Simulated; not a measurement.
# SnSb (Pm-3m): relaxing the cell for a phonon run

Aim: bring SnSb (Pm-3m) to small forces and stress, as phonons need.

Main program and level: unnamed code; DFT PBEsol, scalar-relativistic, plane waves, PAW; PAW set soft_1.

### 1. The structure

The structure is cubic, space group Pm-3m (No. 221). The conventional cell has a = 3.803 Å, b = 3.803 Å, c = 3.803 Å, α = 90.00°, β = 90.00°, γ = 90.00°. Nearest to Sn lie 8 Sb at 3.29 Å. Nearest to Sb lie 8 Sn at 3.29 Å. Farther neighbours are not listed.

### 2. A coarse first look

A quick single point on a coarse mesh tells whether the cell has a gap and how far it is from rest, which sets the k mesh and smearing that follow.

input.yaml reads:

```yaml
crystal:
  lattice:
    - [3.803308, 0.0, 0.0]
    - [0.0, 3.803308, 0.0]
    - [0.0, 0.0, 3.803308]
  atoms:
    - { symbol: Sn, position: [0.5, 0.5, 0.5] }
    - { symbol: Sb, position: [0.0, 0.0, 0.0] }
kpoints:
  mp_grid: { grid: [6, 6, 6] }
hamiltonian:
  xc: pbesol
  pseudopotentials: { kind: paw, paw: { folder: soft_1 }, xc_functional: pbe }
scf:
  occupations: { method: gaussian, width: 0.1 }
output:
  forces: true
  stress: true
  eigenvalues: true
```

Run with:

```bash
$ dft run input.yaml --threads 4 --pin off --max-ram 10240MiB --backend cpu --events-out ev --progress --plain --runs-dir out
```

Numbers of over 12 decimals in the logs are rounded to 6 here.

The log of the run:

```text
Engine: dft, aarch64-unknown-linux-gnu
Pseudopotentials: kind: paw
Pseudopotential: Sn, paw, valence charge 14, recommended cutoff 420 eV (normal), soft_1/Sn.paw
Pseudopotential: Sb, paw, valence charge 15, recommended cutoff 420 eV (normal), soft_1/Sb.paw
Functional definition: PBEsol
  exchange = pbesol_x
  correlation = pbesol_c
Crystal: 2 atoms, lattice volume = 55.015 Å³
[...]
--- Band table (eV; the first three rows and the last of 20) ---
  k-point 0: bands = [... 11 lower, 6.8972, 9.6809, 9.6809, 9.6809, 14.3849, 14.3849, 17.6013, 17.6013]
  k-point 1: bands = [... 11 lower, 5.7733, 9.8311, 9.9937, 9.9937, 14.6303, 15.9105, 16.4559, 16.5823]
  k-point 2: bands = [... 11 lower, 3.7419, 10.5794, 10.8917, 10.8917, 13.8798, 14.5893, 14.5893, 15.3650]
  k-point 19: bands = [... 11 lower, 5.7045, 8.4919, 8.4919, 8.4919, 9.3125, 9.3125, 9.3125, 26.9602]
[key lines of the parts left out:]
SCF converged after 6 iterations
Free energy (F): -12357.819460 eV
Fermi energy:    11.092377 eV
P = ⅓ Tr σ = -3.2037 GPa (-32.037 kbar)
```

The job ended after 0.57 s (4 threads of Arm Neoverse V1, shared host; peak memory 0.31 GiB).

Numbers from this step:

```yaml
pressure: -3.204 GPa
volume_per_atom: 27.51 Å³
gap_on_the_k_mesh: 0 eV
```

The coarse mesh shows no gap and a pressure of -3.2 GPa.

### 3. Bringing the structure to rest

Harmonic phonons are second derivatives at a point where the forces vanish, and they are wanted at zero stress, so atoms and cell are relaxed first.

input.yaml, as its differences from that of step 2:

```diff
@@ -9,3 +9,3 @@
 kpoints:
-  mp_grid: { grid: [6, 6, 6] }
+  mp_grid: { grid: [12, 12, 12] }
 hamiltonian:
@@ -19 +19,6 @@
   eigenvalues: true
+relax:
+  adjacent_minimum: "off"
+  f_tol: 0.005
+  max_steps: 80
+  cell: { stress_tol: 0.05 }
```

The log of the run:

```text
[...]
Crystal: 2 atoms, lattice volume = 55.015 Å³
Basis set: ecut = 420 eV, 1045 PW (Γ), exchange–correlation on 54×54×54 points (8 copies of the dense FFT grid, shifted against one another)
Bands: 19, of which v1, the nominal top of the filled ones, is band 15 counted from 1 (14 counted from 0)
Symmetry: 48 space group operations
[...]
k-points: 84 of 1728
[...]
SCF iter   1: F=—  HF=-12357.869731 eV  |F-HF|=—  |Δ(HF+E_count)|=         —  Δρ=1.01e-2  dr2=7.47e-2  ethr=3.10e-3  ⟨swp⟩=6.3  Hψ=8447  notcnv=0
[...]
SCF iter   7: F=-12357.840027 eV  HF=-12357.840027 eV  |F-HF|=2.28e-9  |Δ(HF+E_count)|=   1.03e-8  Δρ=4.44e-6  dr2=8.97e-9  ethr=3.45e-10  ⟨swp⟩=7.7  Hψ=7889  notcnv=0
SCF 1 converged in 7 iterations: F = -12357.840027 eV  dr2 = 8.97e-9
[...]
relax step   1: F+E_penalty+E_count = -12357.84002651 eV  Δ(F+E_penalty+E_count) = +0.000e0 eV  max|allowed force component| = 2.130e-29 eV/Å  Δτ_max = 0.0000 Å  P = -2.752 GPa  Ω = 55.015 Å³  (7 SCF iters, dr2 threshold 1.00e-7 eV, accepted)
Crystal: 2 atoms, lattice volume = 51.522 Å³
Basis set: ecut = 420 eV, 1021 PW (Γ), exchange–correlation on 54×54×54 points (8 copies of the dense FFT grid, shifted against one another)
[...]
iter 1 solved again at ethr=1.48e-6 eV; its pass at ethr=3.10e-3 eV (dr2=4.30e-4 eV) is discarded
[...]
SCF iter   5: F=-12357.861593 eV  HF=-12357.861593 eV  |F-HF|=1.60e-9  |Δ(HF+E_count)|=   4.60e-8  Δρ=3.43e-6  dr2=7.01e-9  ethr=6.90e-10  ⟨swp⟩=6.2  Hψ=6872  notcnv=0
SCF 2 converged in 5 iterations: F = -12357.861593 eV  dr2 = 7.01e-9
relax step   2: F+E_penalty+E_count = -12357.86159294 eV  Δ(F+E_penalty+E_count) = -2.157e-2 eV  max|allowed force component| = 2.524e-29 eV/Å  Δτ_max = 0.0000 Å  P = +1.013 GPa  Ω = 51.522 Å³  energy of the carried Pulay correction = +2.948e-4 eV  (5 SCF iters, dr2 threshold 2.00e-7 eV, accepted)
Crystal: 2 atoms, lattice volume = 52.417 Å³
[...]
SCF iter   3: F=-12357.864083 eV  HF=-12357.864083 eV  |F-HF|=6.25e-8  |Δ(HF+E_count)|=   1.42e-6  Δρ=2.02e-5  dr2=1.68e-7  ethr=6.90e-10  ⟨swp⟩=5.8  Hψ=9010  notcnv=0
SCF 3 converged in 3 iterations: F = -12357.864083 eV  dr2 = 1.68e-7
relax step   3: F+E_penalty+E_count = -12357.86408307 eV  Δ(F+E_penalty+E_count) = -2.490e-3 eV  max|allowed force component| = 1.269e-29 eV/Å  Δτ_max = 0.0000 Å  P = -0.077 GPa  Ω = 52.417 Å³  energy of the carried Pulay correction = +2.174e-4 eV  (3 SCF iters, dr2 threshold 2.00e-7 eV, accepted)
[...]
relax step   4: F+E_penalty+E_count = -12357.86410468 eV  Δ(F+E_penalty+E_count) = -2.161e-5 eV  max|allowed force component| = 3.024e-30 eV/Å  Δτ_max = 0.0000 Å  P = -0.002 GPa  Ω = 52.353 Å³  energy of the carried Pulay correction = +2.229e-4 eV  (3 SCF iters, dr2 threshold 1.50e-8 eV, accepted)
[...]
SCF iter   5: F=-12357.863896 eV  HF=-12357.863896 eV  |F-HF|=7.28e-12  |Δ(HF+E_count)|=  1.75e-10  Δρ=1.82e-7  dr2=1.93e-11  ethr=1.00e-12  ⟨swp⟩=5.4  Hψ=8358  notcnv=0
SCF 5 converged in 5 iterations: F = -12357.863896 eV  dr2 = 1.93e-11
relax step   5: F+E_penalty+E_count = -12357.86389607 eV  Δ(F+E_penalty+E_count) = +2.086e-4 eV  max|allowed force component| = 2.630e-30 eV/Å  Δτ_max = 0.0000 Å  P = -0.004 GPa  Ω = 52.353 Å³  stress off target by 4.02e-3 GPa  SCF on the basis re-selected at this cell (its energy is not comparable with the rows above)  (5 SCF iters)
basis re-selected at this cell: Δ(F+E_penalty+E_count) = +2.086e-4 eV, ΔP = -0.002 GPa vs the last step (what re-selecting the basis moved, of the pressure what is left beyond the Pulay correction that the steps carried, after the strain that the cell walked since its last selection, with what the two solves' SCF thresholds leave and, on support functions, any second-order correction that the steps lacked; it is no m [...]
SCF converged after 5 iterations
Free energy (F): -12357.863896 eV
[...]
Internal energy: -12357.857776 eV  (E = F + TS)
E sigma→0 (E₀):  -12357.860836 eV
Entropy (-TS):   -0.006120 eV (-3.060 meV/atom)
Fermi energy:    11.737355 eV
[...]
--- Stress (GPa, compression-positive) ---
       -0.004025       0.000000       0.000000
        0.000000      -0.004025      -0.000000
        0.000000      -0.000000      -0.004025
  P = ⅓ Tr σ = -0.0040 GPa (-0.040 kbar)
--- Band table (eV; the first three rows and the last of 84) ---
  k-point 0: bands = [... 11 lower, 7.9376, 10.3734, 10.3734, 10.3734, 15.1050, 15.1050, 18.8106, 18.8106]
  k-point 1: bands = [... 11 lower, 7.5422, 10.4453, 10.4564, 10.4564, 15.1674, 15.6278, 18.3752, 18.4995]
  k-point 2: bands = [... 11 lower, 6.6071, 10.6558, 10.7033, 10.7033, 15.3546, 16.8354, 17.4900, 17.6868]
  k-point 83: bands = [... 11 lower, 6.5874, 9.1011, 9.1011, 9.1011, 9.9579, 9.9579, 9.9579, 28.3775]
--- Relaxed structure (4 steps of the walk, 4 accepted, 1 SCFs on fresh bases) ---
  F+E_penalty+E_count = -12357.86389607 eV   max|allowed force component| = 2.630e-30 eV/Å   (the final SCF, on the basis selected at the relaxed cell)
  cell:  # Å, volume = 52.3526 Å³
    - [3.740928, 0, 0]
    - [0, 3.740928, 0]
    - [0, 0, 3.740928]
  atoms:
    - { symbol: Sn, position: [0.5, 0.5, 0.5] }
    - { symbol: Sb, position: [0, 0, 0] }
```

Run time: 6.6 s. Hardware: 4 threads; peak memory 0.4 GiB.

Relaxation path:

```csv
step,energy less that of the first step (eV),largest force component (eV/Å),pressure (GPa),volume (Å³)
1,0.0000,0.0000,-2.75,55.02
2,-0.0216,0.0000,1.01,51.52
3,-0.0241,0.0000,-0.08,52.42
4,-0.0241,0.0000,0.00,52.35
5*,-0.0239,0.0000,0.00,52.35
```

Relaxation steps marked * repeat the geometry before them on a plane-wave basis chosen anew for their cell, so energy and pressure can jump there.

Forces are held to the 48 operations that the run works with; a distortion that breaks them can't arise in this run.

```csv
"conventional cell, symmetrised",before,after,change
a (Å),3.803,3.741,-1.6 %
b (Å),3.803,3.741,-1.6 %
c (Å),3.803,3.741,-1.6 %
volume (Å³/atom),27.51,26.18,-4.8 %
```

The relaxed structure:

```xyz
2
Lattice="3.7409 0.0000 0.0000 0.0000 3.7409 0.0000 0.0000 0.0000 3.7409" Properties=species:S:1:pos:R:3 pbc="T T T"
Sn    1.8705    1.8705    1.8705
Sb    0.0000    0.0000    0.0000
```

Numbers from this step:

```yaml
pressure: -0.004025 GPa
volume_per_atom: 26.18 Å³
```

In this step the volume went from 27.51 to 26.18 Å³/atom.

### 4. Tight relaxation

Phonons need a cell at rest on their own settings, so the relaxation is repeated with tight tolerances on forces and stress, using the mesh and the filling of the phonon run that follows.

input.yaml, the sections that differ from step 3:

```yaml
crystal:
  lattice:
    - [3.7409278287, 0.0, 0.0]
    - [0.0, 3.7409278287, 0.0]
    - [0.0, 0.0, 3.7409278287]
  atoms:
    - { symbol: Sn, position: [0.5, 0.5, 0.5] }
    - { symbol: Sb, position: [0.0, 0.0, 0.0] }
scf:
  occupations: { method: methfessel_paxton, width: 0.2 }
relax:
  adjacent_minimum: "off"
  f_tol: 0.001
  max_steps: 60
  cell: { stress_tol: 0.01 }
# kpoints, hamiltonian, output: as in step 3
```

The log of the run:

```text
[...]
Crystal: 2 atoms, lattice volume = 52.353 Å³
Basis set: ecut = 420 eV, 1021 PW (Γ), exchange–correlation on 54×54×54 points (8 copies of the dense FFT grid, shifted against one another)
Bands: 19, of which v1, the nominal top of the filled ones, is band 15 counted from 1 (14 counted from 0)
[... 1 set-up line as in the run before ...]
[...]
k-points: 84 of 1728
[...]
k-point 83: bands = [... 11 lower, 6.5937, 9.1060, 9.1060, 9.1060, 9.9626, 9.9626, 9.9626, 28.3884]
--- Relaxed structure (2 steps of the walk, 2 accepted, 1 SCFs on fresh bases) ---
[...]
cell:  # Å, volume = 52.3329 Å³
    - [3.740460, 0.0, 0.0]
    - [0.0, 3.740460, 0]
    - [0.0, 0, 3.740460]
  atoms:
    - { symbol: Sn, position: [0.5, 0.5, 0.5] }
    - { symbol: Sb, position: [0, 0.0, 0] }
[key lines of the parts left out:]
SCF converged after 7 iterations
Free energy (F): -12357.861495 eV
Fermi energy:    11.743631 eV
P = ⅓ Tr σ = 0.0071 GPa (0.071 kbar)
```

Elapsed: 4.4 s, on 4 threads; peak memory 0.4 GiB.

Little changed from the start: no atom moved by 0.005 Å and no cell edge by 0.1 %.

Numbers from this step:

* pressure: 0.007078 GPa
* volume per atom: 26.17 Å³

The forces vanish by symmetry and the pressure is 0.007 GPa, within the tolerances set. The cell now holds 26.17 Å³/atom.

### 5. What came out

- space group after relaxation (within 0.01 Å): Pm-3m
- lattice constant a: 3.740 Å
- lattice constant b: 3.740 Å
- lattice constant c: 3.740 Å
- volume per atom: 26.2 Å³

The forces vanish by symmetry and the pressure is 0.007 GPa, within the tolerances set. The cell now holds 26.17 Å³/atom. The relaxation keeps the symmetry of its start, so it says nothing on stability against lower symmetry. The runs are without spin polarisation, although the cell has an odd electron count. Spin-orbit coupling is left out, which can matter for the heavy elements here. The PAW files were made for PBE and serve the other functionals too.

[Logs are printed without paths, hosts, clocks, repeated set-up lines and the standing remarks that a program may print on its own settings, such as how far it seeks lower states.]

[Hosts, paths, dates, database ids (printed as entryN), source tags and the programs' standing remarks are cut or masked in the printed files.]
